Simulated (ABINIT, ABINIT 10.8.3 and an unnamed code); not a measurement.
# CaO (P6_3/mmc): one GW calculation in two programs

Wanted: a cross-check of GW on CaO (P6_3/mmc) between programs and kinds of potentials.

Program: ABINIT 10.8.3 and the unnamed code. Level of theory: LDA and many-body steps on it, plane waves. Results are calculated unless marked as measured.

**1. The structure**

The structure is hexagonal, space group P6_3/mmc (No. 194). Conventional cell: a = 3.992 Å, b = 3.992 Å, c = 4.785 Å, α = 90.00°, β = 90.00°, γ = 120.00°. Nearest to Ca lie 5 O at 2.30 to 2.39 Å. Nearest to O lie 5 Ca at 2.30 to 2.39 Å. Farther neighbours and most contacts between anions are not listed.

The cell and positions are those that the Materials Project relaxed with its own functionals (PBE, PBE+U or r2SCAN), kept fixed. This is not the form that CaO usually takes at ambient conditions.

**2. Empty states on the mesh, 3×3×2 mesh, 131 bands**

This step: ABINIT 10.8.3; DFT, LDA, plane waves, norm-conserving pseudopotentials.

The sums over transitions need many empty states on a uniform mesh; this step solves for them.

File run.abi:

```
acell 3*1.0 Angstrom
rprim 
  3.991975824494 -0.000000000024 0.000000000000
  -1.995987912227 3.457152475317 0.000000000000
  0.000000000000 0.000000000000 4.784840010000
ntypat 2
znucl 20 8
natom 4
typat 1 1 2 2
xred 
  0.333333333333 0.666666666667 0.750000000000
  0.666666666667 0.333333333333 0.250000000000
  0.333333333333 0.666666666667 0.250000000000
  0.666666666667 0.333333333333 0.750000000000
pp_dirpath "pseudos"
pseudos "Ca.upf, O.upf"
ecut 36
ngkpt 3 3 2
nshiftk 1
shiftk 0 0 0
kptopt 1
chksymbreak 0
irdden 1
istwfk *1
nband 131
prtvol 0
optdriver 6
gwr_task "HDIAGO"
paral_kgb 0
occopt 1
indata_prefix "in"
outdata_prefix "out"
tmpdata_prefix "tmp"
```

The run is started by

```console
OMP_NUM_THREADS=1 mpirun -n 4 abinit run.abi > log
```

What it wrote:

```text
.Version 10.8.3 of ABINIT. v10.8.2 released Aug 2026.

 Symmetries : space group P6_3/m m c (#194); Bravais hP (primitive hexag.)
[... echo of the input left out ...]
== DATASET  1 ==================================================================
-   mpi_nproc: 4, omp_nthreads: 1 (-1 if OMP is not activated)

--- !DatasetInfo
iteration_state: {dtset: 1, }
dimensions: {natom: 4, nkpt: 6, mband: 131, nsppol: 1, nspinor: 1, nspden: 1, mpw: 4632, }
cutoff_energies: {ecut:  36.0, pawecutdg:  -1.0, }
[...]
Direct band gap semiconductor
 Fundamental gap:     3.023 (eV)
   VBM:     3.209 (eV) at k: [ 0.0000E+00,  0.0000E+00,  0.0000E+00]
   CBM:     6.231 (eV) at k: [ 0.0000E+00,  0.0000E+00,  0.0000E+00]
 Direct gap:         3.023 (eV) at k: [ 0.0000E+00,  0.0000E+00,  0.0000E+00]

== END DATASET(S) ==============================================================
================================================================================

 -outvars: echo values of variables after computation  --------
           etotal      0.0000000000E+00
            nband         131
             nkpt           6
          spgroup         194
 [... the other variables as echoed above ...]

 Calculation completed.
```

Wall time 2.3 min (4 MPI ranks of Arm Neoverse V2, shared host); peak memory 4.8 GiB.

Numbers from this step:

| Property | Result |
| --- | --- |
| gap | 3.023 eV |
| k of the valence top | 0, 0, 0 |
| k of the conduction bottom | 0, 0, 0 |
| least direct gap | 3.023 eV |
| k points computed | 6 |
| lowest point of the top converged band, above the valence top | 69.7005 eV |

On this mesh the gap is 3.023 eV.

The density comes from a self-consistent run that is not shown.

**3. Screening, 3×3×2 mesh, 59 bands, screening to 114.3 eV**

The RPA dielectric matrix is built and inverted for each q.

This step: RPA screening on LDA, plane waves, norm-conserving pseudopotentials.

Edit run.abi of step 2 so:

```diff
@@ -22,10 +22,11 @@
 chksymbreak 0
-irdden 1
 istwfk *1
-nband 131
-prtvol 0
-optdriver 6
-gwr_task "HDIAGO"
-paral_kgb 0
 occopt 1
+irdwfk 1
+optdriver 3
+nband 59
+ecuteps 4.2
+inclvkb 2
+awtr 1
+symchi 1
 indata_prefix "in"
```

What it wrote:

```text
.Version 10.8.3 of ABINIT. v10.8.2 released Aug 2026.

 Symmetries : space group P6_3/m m c (#194); Bravais hP (primitive hexag.)
[... echo of the input left out ...]
== DATASET  1 ==================================================================
-   mpi_nproc: 4, omp_nthreads: 1 (-1 if OMP is not activated)

--- !DatasetInfo
iteration_state: {dtset: 1, }
dimensions: {natom: 4, nkpt: 6, mband: 59, nsppol: 1, nspinor: 1, nspden: 1, mpw: 4632, }
cutoff_energies: {ecut:  36.0, pawecutdg:  -1.0, }
electrons: {nelect:   3.20000000E+01, charge:   0.00000000E+00, occopt:   1.00000000E+00, tsmear:   1.00000000E-02, }

 SCREENING: Calculation of the susceptibility and dielectric matrices

 Based on a program developped by R.W. Godby, V. Olevano, G. Onida, and L. Reining.
 Incorporated in ABINIT by V. Olevano, G.-M. Rignanese, and M. Torrent.
.Using double precision arithmetic ; gwpc =  8

[... cell and pseudopotentials left out ...]
--------------------------------------------------------------------------------

 ==== K-mesh for the wavefunctions ====
 Number of points in the irreducible wedge :     6
[... list of points left out ...]
 Together with 24 symmetry operations and time-reversal symmetry
 yields    18 points in the full Brillouin Zone.

 ==== Q-mesh for the screening function ====
 Number of points in the irreducible wedge :     6
[... list of points left out ...]
 Together with 24 symmetry operations and time-reversal symmetry
 yields    18 points in the full Brillouin Zone.

 setmesh: FFT mesh size selected  =    24x   24x   36
          total number of points  =        20736

 vcoul_init : cutoff-mode = AUXILIARY_FUNCTION
 q-points for optical limit:   1
     1)      0.000010    0.000020    0.000030

- screening: taking advantage of time-reversal symmetry
- Maximum band index for partially occupied states nbvw = 16
- Remaining bands to be divided among processors   nbcw = 43
- Number of bands treated by each node ~10

 Number of electrons calculated from density =   32.0000; Expected =   32.0000
 average of density, n =  0.071809
 r_s =    1.4925
 omega_plasma =   25.8491 [eV]

 calculating chi0 at frequencies [eV] :
  1    0.000000E+00    0.000000E+00
  2    0.000000E+00    2.584910E+01

--------------------------------------------------------------------------------
  q-point number  1        q = ( 0.000000, 0.000000, 0.000000) [r.l.u.]
--------------------------------------------------------------------------------
[... chi0 elements left out ...]
 For q-point:  0.000010 0.000020 0.000030
  dielectric constant =   3.4479
  dielectric constant without local fields =   3.8338

  Average fulfillment of the sum rule on Im[epsilon] for q-point    1 :     42.43  [%]
[... wings left out ...]
  q-point number  2        q = ( 0.333333, 0.000000, 0.000000) [r.l.u.]
--------------------------------------------------------------------------------
[... chi0 elements left out ...]
  Average fulfillment of the sum rule on Im[epsilon] for q-point    2 :     53.28  [%]

 [... 4 further q-points ...]
```

Wall time 8.1 s (4 MPI ranks); peak memory 0.6 GiB.

This step gave:

| Item | Value |
| --- | --- |
| ε∞ with local fields, on this mesh, along the program's q direction | 3.448 |
| the same without local fields | 3.834 |
| plasma frequency | 25.85 eV |
| plane waves in the screening matrix | 177 |

Local fields lower ε∞ by 10 %. On a Γ-centred mesh this coarse the value itself is usually too large, while a short band sum pulls it down.

**4. ABINIT, norm-conserving, Godby-Needs plasmon pole**

The self-energy is evaluated for the states that the input lists, and the levels follow from it, in one-shot runs by the linearised quasiparticle equation.

This step: G0W0 on LDA, plane waves, norm-conserving pseudopotentials.

Edit run.abi of step 3 so:

```diff
@@ -25,8 +25,15 @@
 irdwfk 1
-optdriver 3
+optdriver 4
 nband 59
+gwcalctyp 0
+ecutsigx 36
+symsigma 1
+nkptgw 1
+kptgw 
+  0.0000000000 0.0000000000 0.0000000000
+bdgw 
+  15 19
 ecuteps 4.2
-inclvkb 2
-awtr 1
-symchi 1
+irdscr 1
+ppmodel 1
 indata_prefix "in"
```

What it wrote:

```text
.Version 10.8.3 of ABINIT. v10.8.2 released Aug 2026.

 Symmetries : space group P6_3/m m c (#194); Bravais hP (primitive hexag.)
[... echo of the input left out ...]
== DATASET  1 ==================================================================
-   mpi_nproc: 4, omp_nthreads: 1 (-1 if OMP is not activated)

--- !DatasetInfo
iteration_state: {dtset: 1, }
dimensions: {natom: 4, nkpt: 6, mband: 59, nsppol: 1, nspinor: 1, nspden: 1, mpw: 4632, }
cutoff_energies: {ecut:  36.0, pawecutdg:  -1.0, }
electrons: {nelect:   3.20000000E+01, charge:   0.00000000E+00, occopt:   1.00000000E+00, tsmear:   1.00000000E-02, }

 SIGMA: Calculation of the GW corrections

 Based on a program developped by R.W. Godby, V. Olevano, G. Onida, and L. Reining.
 Incorporated in ABINIT by V. Olevano, G.-M. Rignanese, and M. Torrent.
.Using double precision arithmetic ; gwpc =  8

[... cell and pseudopotentials left out ...]
--------------------------------------------------------------------------------

 ==== K-mesh for the wavefunctions ====
 Number of points in the irreducible wedge :     6
[... list of points left out ...]
 Together with 24 symmetry operations and time-reversal symmetry
 yields    18 points in the full Brillouin Zone.

 ==== Q-mesh for screening function ====
 Number of points in the irreducible wedge :     6
[... list of points left out ...]
 Together with 24 symmetry operations and time-reversal symmetry
 yields    18 points in the full Brillouin Zone.

 vcoul_init : cutoff-mode = AUXILIARY_FUNCTION
 q-points for optical limit:   1
     1)      0.000010    0.000020    0.000030
 setmesh: FFT mesh size selected  =    36x   36x   50
          total number of points  =        64800

 Number of electrons calculated from density =   32.0000; Expected =   32.0000
 average of density, n =  0.071809
 r_s =    1.4925
 omega_plasma =   25.8491 [eV]

 === KS Band Gaps ===
  >>>> For spin  1
   Minimum direct gap =   3.0226 [eV], located at k-point      :   0.0000  0.0000  0.0000
   Fundamental gap    =   3.0226 [eV], Top of valence bands at :   0.0000  0.0000  0.0000
                                       Bottom of conduction at :   0.0000  0.0000  0.0000
 SIGMA fundamental parameters:
 PLASMON POLE MODEL  1
 number of plane-waves for SigmaX                 4603
 number of plane-waves for SigmaC and W            177
 number of plane-waves for wavefunctions          4603
 number of bands                                    59
 number of independent spin polarizations            1
 number of spinorial components                      1
 number of k-points in IBZ                           6
 number of q-points in IBZ                           6
 number of symmetry operations                      24
 number of k-points in BZ                           18
 number of q-points in BZ                           18
 number of frequencies for dSigma/dE                 9
 frequency step for dSigma/dE [eV]                0.25
 number of omega for Sigma on real axis              0
 max omega for Sigma on real axis  [eV]           0.00
 zcut for avoiding poles [eV]                     0.10

 EPSILON^-1 parameters (SCR file):
 dimension of the eps^-1 matrix on file            177
 dimension of the eps^-1 matrix used               177
 number of plane-waves for wavefunctions          4603
 number of bands                                    59
 number of q-points in IBZ                           6
 number of frequencies                               2
 number of real frequencies                          1
 number of imag frequencies                          1

 matrix elements of self-energy operator (all in [eV])

 Perturbative Calculation

--- !SelfEnergy_ee
iteration_state: {dtset: 1, }
kpoint     : [   0.000,    0.000,    0.000, ]
spin       : 1
KS_gap     :    3.023
QP_gap     :    4.544
Delta_QP_KS:    1.521
data: !SigmaeeData |
     Band     E0 <VxcDFT>   SigX SigC(E0)      Z dSigC/dE  Sig(E)    E-E0       E
       15   2.107 -17.717 -23.268   4.572   0.782  -0.278 -18.483  -0.766   1.340
       16   3.209 -19.263 -24.613   4.759   0.783  -0.277 -19.726  -0.463   2.746
       17   6.231  -8.815  -4.465  -3.109   0.853  -0.173  -7.757   1.058   7.290
       18   9.232 -13.968  -6.857  -3.703   0.838  -0.193 -11.112   2.856  12.088
       19   9.232 -13.968  -6.857  -3.703   0.838  -0.193 -11.112   2.856  12.088

== END DATASET(S) ==============================================================
================================================================================

 -outvars: echo values of variables after computation  --------
           etotal      0.0000000000E+00
            nband          59
             nkpt           6
          spgroup         194
 [... the other variables as echoed above ...]

 Calculation completed.
```

The job ended after 2.8 s (4 MPI ranks; peak memory 0.14 GiB; 11 s of CPU time).

This step gave:

```yaml
g0w0_gap_on_the_points_computed: 4.544 eV
starting_gap_on_the_mesh: 3.023 eV
k_of_the_valence_top: 0, 0, 0
k_of_the_conduction_bottom: 0, 0, 0
z_at_the_valence_top: 0.783
z_at_the_conduction_bottom: 0.853
least_direct_g0w0_gap_on_the_computed_points: 4.544 eV
```

The gap on the mesh goes from 3.02 eV to 4.54 eV, a correction of +1.52 eV.

**5. Screening, 3×3×2 mesh, 59 bands, screening to 114.3 eV**

This step: RPA screening on LDA, plane waves, norm-conserving pseudopotentials.

Edit run.abi of step 4 so:

```diff
@@ -25,15 +25,14 @@
 irdwfk 1
-optdriver 4
+optdriver 3
 nband 59
-gwcalctyp 0
-ecutsigx 36
-symsigma 1
-nkptgw 1
-kptgw 
-  0.0000000000 0.0000000000 0.0000000000
-bdgw 
-  15 19
 ecuteps 4.2
-irdscr 1
-ppmodel 1
+inclvkb 2
+awtr 1
+symchi 1
+gwcalctyp 2
+nfreqre 16
+freqremax 40 eV
+nfreqim 8
+spmeth 1
+nomegasf 120
 indata_prefix "in"
```

What it wrote:

```text
.Version 10.8.3 of ABINIT. v10.8.2 released Aug 2026.

 Symmetries : space group P6_3/m m c (#194); Bravais hP (primitive hexag.)
[... echo of the input left out ...]
== DATASET  1 ==================================================================
-   mpi_nproc: 4, omp_nthreads: 1 (-1 if OMP is not activated)

--- !DatasetInfo
iteration_state: {dtset: 1, }
dimensions: {natom: 4, nkpt: 6, mband: 59, nsppol: 1, nspinor: 1, nspden: 1, mpw: 4632, }
cutoff_energies: {ecut:  36.0, pawecutdg:  -1.0, }
electrons: {nelect:   3.20000000E+01, charge:   0.00000000E+00, occopt:   1.00000000E+00, tsmear:   1.00000000E-02, }

 SCREENING: Calculation of the susceptibility and dielectric matrices

 Based on a program developped by R.W. Godby, V. Olevano, G. Onida, and L. Reining.
 Incorporated in ABINIT by V. Olevano, G.-M. Rignanese, and M. Torrent.
.Using double precision arithmetic ; gwpc =  8

[... cell and pseudopotentials left out ...]
--------------------------------------------------------------------------------

 ==== K-mesh for the wavefunctions ====
 Number of points in the irreducible wedge :     6
[... list of points left out ...]
 Together with 24 symmetry operations and time-reversal symmetry
 yields    18 points in the full Brillouin Zone.

 ==== Q-mesh for the screening function ====
 Number of points in the irreducible wedge :     6
[... list of points left out ...]
 Together with 24 symmetry operations and time-reversal symmetry
 yields    18 points in the full Brillouin Zone.

 setmesh: FFT mesh size selected  =    24x   24x   36
          total number of points  =        20736

 vcoul_init : cutoff-mode = AUXILIARY_FUNCTION
 q-points for optical limit:   1
     1)      0.000010    0.000020    0.000030

- screening: taking advantage of time-reversal symmetry
- Maximum band index for partially occupied states nbvw = 16
- Remaining bands to be divided among processors   nbcw = 43
- Number of bands treated by each node ~10

 Number of electrons calculated from density =   32.0000; Expected =   32.0000
 average of density, n =  0.071809
 r_s =    1.4925
 omega_plasma =   25.8491 [eV]

 calculating chi0 at frequencies [eV] :
  1    0.000000E+00    0.000000E+00
  2    2.666667E+00    0.000000E+00
  3    5.333333E+00    0.000000E+00
[...]
23    0.000000E+00    6.583315E+01
 24    0.000000E+00    9.269379E+01

--------------------------------------------------------------------------------
  q-point number  1        q = ( 0.000000, 0.000000, 0.000000) [r.l.u.]
--------------------------------------------------------------------------------
[... chi0 elements left out ...]
  [... further frequencies ...]

 No. of calculated frequencies >  15, stop printing
 For q-point:  0.000010 0.000020 0.000030
  dielectric constant =   3.4602
  dielectric constant without local fields =   3.8474

  Average fulfillment of the sum rule on Im[epsilon] for q-point    1 :     42.43  [%]
[... wings left out ...]
  q-point number  2        q = ( 0.333333, 0.000000, 0.000000) [r.l.u.]
--------------------------------------------------------------------------------
[... chi0 elements left out ...]
  [... further frequencies ...]

 No. of calculated frequencies >  15, stop printing
  Average fulfillment of the sum rule on Im[epsilon] for q-point    2 :     53.28  [%]

 [... 4 further q-points ...]
```

Run time: 10 s. Hardware: 4 MPI ranks; peak memory 0.87 GiB.

Numbers from this step:

```yaml
eps_infinity_with_local_fields_on_this_mesh_along_the_program_s_q_direction: 3.460
the_same_without_local_fields: 3.847
plasma_frequency: 25.85 eV
plane_waves_in_the_screening_matrix: 177
```

[end of part 1 of 2]

[Paths, hosts, dates, memory and timing lines, banners, echoed tables and standing remarks are left out of the program output.]

[Logs are printed without paths, hosts, clocks, repeated set-up lines and the standing remarks that a program may print on its own settings, such as how far it seeks lower states.]

[Runs of the session that timed out or met a known fault of the program may be left out.]

[Hosts, paths, dates, database ids (printed as entryN), source tags and the programs' standing remarks are cut or masked in the printed files.]

[G0W0 gaps are taken among the corrected bands and points alone; a level outside them can change the order at an edge.]

[Where the unnamed code stands beside ABINIT at settings called matched, ABINIT's density can come from a denser mesh and the files from another edition; pairs whose starting gaps differed by over 0.03 eV were left out, so agreement reads better than it is.]
